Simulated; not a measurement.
# O_i (4-fold void) in ThSiO4 (I4_1/amd), charge −2, part 2 of 2

Aim: the structure, spin and electronic states of O_i (4-fold void) in ThSiO4 (I4_1/amd) with charge −2. The model is a cell of 48 host atoms with 1 O put in.

Plane-wave PAW DFT, PBEsol; relaxation and single points of a defect supercell at fixed charge in a uniform background.

So far: Starting point; Geometry, PBEsol.

### 3. Single point on the relaxed structure

Level of this step: plane-wave PAW DFT, PBEsol; single point of a charged defect supercell on the structure relaxed with PBEsol.

This run also reports how far each state near the gap is spread.

File qm2.point/input.yaml:

```yaml
crystal:
  checkpoint: "../qm2.relax.run"
  host: checkpoint
total_charge: -2
basis:
  ecutwfc: 420
  xc_grid: 2
hamiltonian:
  xc: pbesol
kpoints:
  mp_grid: { grid: [1, 1, 1], shift: [0.25, 0.25, 0.25] }
scf:
  occupations: { method: fixed }
  max_iter: 60
output:
  forces: true
  eigenvalues: true
  charged_corrections:
    epsilon: [3.7, 3.7, 3.93]
    static_epsilon: [13.47, 13.47, 11.97]
    defect_position: [0.5367, 0.5883, 0.7133]
  eigenstates: { localisation: true }
  populations: true
checkpoint:
  read: "../qm2.relax.run"
  write: "../qm2.point.run"
  compress: false
  write_wavefunctions: false
  write_every: 100000
```

Launch:

```
$ dft run input.yaml --threads 4 --pin off --max-ram 7536MiB --backend cpu --events-out ev --progress --plain --runs-dir out
```

Numbers of over 12 decimals in the logs are rounded to 6 here.

Output:

```text
[...]
crystal.checkpoint: the structure is that of <dir>, a `relax` run, at its step 9: its result, under pbesol at a charge of -2 e; 49 atoms read, 0 with a starting moment; crystal.structure_sha256 for this input is
Th: projections on atomic orbitals take those of the free atom [Xe 4f14 5d10] 5f0 6s2 6p6 6d2 7s2, of charge +0.00 (hamiltonian.pseudopotentials.projection_atoms); [...]
[...]
Crystal: 49 atoms, lattice volume = 640.664 Å³
Basis set: ecut = 420 eV, 12505 PW (Γ), exchange–correlation on 128×128×144 points (8 copies of the dense FFT grid, shifted against one another)
Bands: 213, of which v1, the nominal top of the filled ones, is band 164 counted from 1 (163 counted from 0)
Symmetry: 1 space group operations
[...]
k-points: 1
[...]
Stability of the state it starts from, as read at its close in the unpolarized treatment: not read negative (Ritz values of 1 − χ₀K, real part plus size of imaginary part, from 1.1 to 1.5, by its mixing steps under no symmetry)
[...]
SCF iter   1: F=—  HF=-127987.342471 eV  |F-HF|=—  |Δ(HF+E_count)|=         —  Δρ=2.06e-6  dr2=2.55e-8  ethr=2.46e-11  ⟨swp⟩=3.0  Hψ=520  notcnv=0
[...]
SCF iter   2: F=-127987.342471 eV  HF=-127987.342471 eV  |F-HF|=4.80e-10  |Δ(HF+E_count)|=  3.06e-10  Δρ=8.93e-7  dr2=5.99e-9  ethr=7.78e-12  ⟨swp⟩=4.0  Hψ=504  notcnv=0
SCF 1 converged in 2 iterations: F = -127987.342471 eV  dr2 = 5.99e-9
[...]
SCF converged after 2 iterations
Free energy (F): -127987.342471 eV
[...]
Internal energy: -127987.342471 eV  (E = F + TS)
E sigma→0 (E₀):  -127987.342471 eV
Fermi energy:    8.789147 eV
[...]
--- Forces (eV/Å), atoms counted from 1 ---
  atom   1  Th    -0.00166982     0.00488225    -0.00045504
  atom   2  Th     0.00053905    -0.00089372    -0.00136678
  atom   3  Th    -0.00381715     0.00380007    -0.00170569
  [... 2 atoms left out ...]
  atom   6  Th    -0.00183577    -0.00124061     0.00236465
  [... 4 atoms left out ...]
  atom  11  Si    -0.00180915     0.00230418     0.00077718
  [... 6 atoms left out ...]
  atom  18  O      0.00038595    -0.00035768    -0.00035592
  [... 5 atoms left out ...]
  atom  24  O      0.00085441     0.00009809     0.00039306
  [... 1 atom left out ...]
  atom  26  O     -0.00040385     0.00155267    -0.00096440
  [... 8 atoms left out ...]
  atom  35  O     -0.00112236    -0.00207682     0.00012264
  [... 3 atoms left out ...]
  atom  39  O      0.00061941    -0.00028250    -0.00055829
  [... 7 atoms left out ...]
  atom  47  O      0.00073207    -0.00036291    -0.00078233
  [... 1 atom left out ...]
  atom  49  O      0.00341722    -0.00110481     0.00098383
  max |Σ_I F_I| component: 3.80e-5 eV/Å
[...]
F Makov-Payne    = n/a  (the rows are of the electrons' constant alone; dft place-levels tells what screens the charge)
[...]
--- Band table (eV) ---
[...]
--- Löwdin populations: 49 sites ---
  site symbol       q [e]
     0     Th     10.8886
     1     Th     10.8705
     2     Th     10.9382
  [... 2 atoms left out ...]
     5     Th     10.9396
  [... 4 atoms left out ...]
    10     Si      2.3738
  [... 6 atoms left out ...]
    17      O      6.6321
  [... 5 atoms left out ...]
    23      O      6.6518
  [... 1 atom left out ...]
    25      O      6.6820
  [... 8 atoms left out ...]
    34      O      6.6783
  [... 3 atoms left out ...]
    38      O      6.6301
  [... 7 atoms left out ...]
    46      O      6.6494
  [... 1 atom left out ...]
    48      O      6.4570
  spilling = 0.007466 (of n_electrons = 328.000000)
```

Elapsed: 6.6 s, on 4 threads of Arm Neoverse V1, shared host; peak memory 1 GiB; 23 s of CPU time.

From eigenstates.tsv, first k-point; energies on the run's zero. The participation number counts the atoms that a state is spread over, of 49; bands count from 0.

| spin | band | energy (eV) | occupation | participation | largest share on | share |
| --- | --- | --- | --- | --- | --- | --- |
| both | 158 | 7.510 | 2.00 | 26.2 | O33 | 0.06 |
| both | 159 | 7.571 | 2.00 | 22.0 | O26 | 0.11 |
| both | 160 | 7.631 | 2.00 | 23.7 | O26 | 0.09 |
| both | 161 | 8.412 | 2.00 | 4.2 | O49 | 0.47 |
| both | 162 | 8.649 | 2.00 | 3.4 | O49 | 0.52 |
| both | 163 | 8.789 | 2.00 | 3.1 | O49 | 0.52 |
| both | 164 | 12.856 | 0.00 | 11.9 | Th7 | 0.15 |
| both | 165 | 12.954 | 0.00 | 9.8 | Th7 | 0.20 |
| both | 166 | 12.987 | 0.00 | 8.7 | Th5 | 0.23 |
| both | 167 | 13.007 | 0.00 | 10.5 | Th4 | 0.14 |
| both | 168 | 13.048 | 0.00 | 8.8 | Th8 | 0.20 |

Under PBEsol at one point at (¼, ¼, ¼), the highest filled state is spread over 3 of 49 atoms, and the lowest empty one, 4.07 eV above it, is spread over 12 of 49 atoms.

Valence electrons by atom (Löwdin), nearest atoms first, with the excess over far atoms of the same element, which can also hold differences between inequivalent host sites (the log counts sites from 0):

| atom | distance from the centre (Å) | electrons | excess |
| --- | --- | --- | --- |
| O49 | 0.10 | 6.457 | -0.193 |
| Th6 | 2.19 | 10.940 | 0.060 |
| Th3 | 2.20 | 10.938 | 0.058 |
| O39 | 2.45 | 6.630 | -0.020 |
| O18 | 2.45 | 6.632 | -0.018 |
| O35 | 2.53 | 6.678 | 0.028 |
| O26 | 2.55 | 6.682 | 0.032 |
| O24 | 2.86 | 6.652 | 0.002 |

From the caveats of place-levels on the PBEsol run of this state at one point at (¼, ¼, ¼), each cut to its opening words:

- charge −2: how wide its charge is, is not read beside other atoms or cores, and a band state would take no correction
- charge −2: its alignment with the host at atomic sites is doubtful: the mean over the far sites moves by -0.1111 eV from their farther parts to their nearer, more than [...]
- charge −2: its displacements don't fall off away from the defect: farther atoms stand 0.068 Å off the host's places

### 4. Summary of results

| Property | Result |
| --- | --- |
| charge | −2 |
| total moment | none, the run has no spin polarisation |
| energy gained in the first finished relaxation of this state as set up | 7.22 eV, from the start as set up |
| largest displacement from the places given at the start | 0.59 Å |
| neighbours of O49 | Th 2.14, Th 2.14, O 2.46, O 2.47, O 2.49, O 2.50 Å |
| correction by place-levels, image charge and alignment (PBEsol) | 0.37 eV |
| highest filled state at the first k-point | spread over 3 of 49 atoms |
| lowest empty state at the first k-point | 4.07 eV above it, spread over 12 of 49 atoms |

In words: At charge −2 the cell relaxes by 7.22 eV from its start (a figure that depends in part on that start) in its first finished relaxation; after the last one (PBEsol) atoms stand up to 0.59 Å from the places given at the start; at the first k-point the highest filled state is spread over 3 of 49 atoms and the lowest empty one lies 4.07 eV above it. place-levels (PBEsol) holds charge −2 at 0 μB (lowest) and 2 μB (2.73 eV over the lowest), and puts (−1/−2) at 2.48 eV above the valence top, with a gap of 4.98 eV. The energy fell by 7.217 eV from the randomly displaced start; against the sites as typed, O26 ends farthest off, by 0.59 Å, once the mean shift is taken out. Limits: one k-point off the zone centre stands for the whole zone; PBEsol makes the gap too small and tends to spread out bound carriers; spin–orbit coupling, which can matter with heavy atoms, is left out.

[Logs are printed without paths, hosts, clocks, repeated set-up lines and the standing remarks that a program may print on its own settings, such as how far it seeks lower states.]

[Hosts, paths, dates, database ids (printed as entryN), source tags and the programs' standing remarks are cut or masked in the printed files.]

[A defect's name tells the site on which it was built; relaxed atoms can leave that site.]

[For some hosts the program warned that the k-mesh of the response run may be too coarse for force constants and the static dielectric constant; such warnings are not shown here.]
